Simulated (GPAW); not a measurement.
**A GW run on AlN (P6_3/mmc) in GPAW, with inputs changed**

What do changed inputs do to GW on AlN (P6_3/mmc)?

Method: LDA and many-body steps on it, plane waves, in GPAW 26.7.0.

This is a report of a sequence of runs, with most program output left out.

### Step 1. The starting structure

The structure is hexagonal, space group P6_3/mmc (No. 194). Conventional cell: a = 3.312 Å, b = 3.312 Å, c = 4.188 Å, α = 90.00°, β = 90.00°, γ = 120.00°. Nearest to Al lie 5 N at 1.91 to 2.09 Å. Nearest to N lie 5 Al at 1.91 to 2.09 Å. Farther neighbours and most contacts between anions are not listed.

Coordinates:

```cif
data_structure
_symmetry_space_group_name_H-M 'P 1'
_symmetry_Int_Tables_number 1
_cell_length_a 3.3121
_cell_length_b 3.3121
_cell_length_c 4.1876
_cell_angle_alpha 90.000
_cell_angle_beta 90.000
_cell_angle_gamma 120.000
_cell_volume 39.78
loop_
_atom_site_label
_atom_site_type_symbol
_atom_site_fract_x
_atom_site_fract_y
_atom_site_fract_z
_atom_site_occupancy
Al1 Al 0.33333 0.66667 0.75000 1
Al2 Al 0.66667 0.33333 0.25000 1
N3 N 0.33333 0.66667 0.25000 1
N4 N 0.66667 0.33333 0.75000 1
```

The cell and positions are those that the Materials Project relaxed with its own functionals (PBE, PBE+U or r2SCAN), kept fixed. This is not the form that AlN usually takes at ambient conditions.

### Step 2. Base

This step: GPAW 26.7.0; G0W0 on LDA, plane waves, PAW.

Now the one-shot GW correction: screening in the RPA, then the self-energy of the levels asked for.

The input, run.py:

```python
import json
import numpy as np
from gpaw.mpi import world
from gpaw.response.g0w0 import G0W0

gw = G0W0('full.gpw',
    filename='gw',
    kpts=[0],
    bands=(6, 10),
    ecut=60,
    nbands=41,
    integrate_gamma='WS',
    ppa=True)
gw.calculate()
res = {mode: {k: v for k, v in r.items() if k != 'sigma_eskwn'}
       for mode, r in gw.all_results.items()}

if world.rank == 0:
    with open('result.json', 'w') as f:
        json.dump(res, f, default=lambda x: x.tolist())
```

The run is started by

```sh
$ mpirun -n 4 gpaw python run.py
```

It took 8.2 s on 4 MPI ranks of Arm Neoverse V1, shared host; peak memory 0.94 GiB; 32 s of CPU time.

Numbers from this step:

| Item | Value |
| --- | --- |
| G0W0 gap on the points computed | 4.201 eV |
| least direct G0W0 gap on the computed points | 4.201 eV |
| Z at the valence top | 0.8048 |
| Z at the conduction bottom | 0.8298 |
| starting gap on the mesh | 3.259 eV |
| k of the valence top | 0, 0, 0 |
| k of the conduction bottom | 0, 0, 0 |

The gap on the mesh goes from 3.26 eV to 4.20 eV, a correction of +0.94 eV.

### Step 3. Fit frequency of the plasmon pole

run.py, as its differences from that of step 2:

```diff
@@ -9,6 +9,7 @@
     bands=(6, 10),
-    ecut=60,
-    nbands=41,
+    ecut=80,
+    nbands=64,
     integrate_gamma='WS',
-    ppa=True)
+    ppa=True,
+    E0=10.0)
 gw.calculate()
```

The run is started by

```sh
$ mpirun -n 4 gpaw python run.py
```

Wall time 9.8 s (4 MPI ranks); peak memory 0.95 GiB.

This step gave:

* G0W0 gap on the points computed: 4.367 eV
* least direct G0W0 gap on the computed points: 4.367 eV
* Z at the valence top: 0.7859
* Z at the conduction bottom: 0.8125
* starting gap on the mesh: 3.259 eV
* k of the valence top: 0, 0, 0
* k of the conduction bottom: 0, 0, 0

Against G0W0 in GPAW (3×3×4 mesh, 41 bands, screening to 60 eV, Godby-Needs plasmon pole), the gap moves by +0.166 eV.

### Step 4. Unknown treatment of q = 0

run.py, as its differences from that of step 3:

```diff
@@ -11,5 +11,4 @@
     nbands=64,
-    integrate_gamma='WS',
-    ppa=True,
-    E0=10.0)
+    integrate_gamma='analytic',
+    ppa=True)
 gw.calculate()
```

The run is started by

```sh
$ mpirun -n 4 gpaw python run.py
```

Run time: 12 s. Hardware: 4 MPI ranks; peak memory 0.48 GiB.

The run stopped with an error after 12 s.

The fault put into this input: unknown treatment of q = 0.

### Step 5. Side by side

Times are wall times on 4 MPI ranks of Arm Neoverse V1, shared host, good to a factor of about two.

```tsv
run	mesh	bands	screening cutoff (eV)	DFT gap (eV)	gap on the mesh (eV)	direct (eV)	time
base	3×3×4	41	60	3.259	4.201	4.201	8.2 s
fit frequency of the plasmon pole	3×3×4	64	80	3.259	4.367	4.367	9.8 s
```

### Step 6. Summary of results

| Item | Value |
| --- | --- |
| base | 4.201 eV |
| fit frequency of the plasmon pole | 4.367 eV |
| known limits | not at the basis limit; coarse k mesh |

**Reading.** Fit frequency of the plasmon pole: +0.166 eV against base (keys changed: ecut_chi, nbands and E0; the shift is their joint effect). Bands and cutoff are finite, so the gap is not at the basis limit. The miss can reach some tenths of an eV and take either sign; the mesh is an error of its own. These stock PAW sets were not made for GW. In the G0W0 runs levels were corrected at 1 k point alone, so a gap called «on the mesh» is the least over those, and an edge elsewhere would be missed. The 3×3×4 mesh is coarse for this cell, which bears on the long-range parts of exchange and screening.

[Paths, hosts, dates, memory and timing lines, banners, echoed tables and standing remarks are left out of the program output.]

[Logs are printed without paths, hosts, clocks, repeated set-up lines and the standing remarks that a program may print on its own settings, such as how far it seeks lower states.]

[Runs of the session that timed out or met a known fault of the program may be left out.]

[Hosts, paths, dates, database ids (printed as entryN), source tags and the programs' standing remarks are cut or masked in the printed files.]
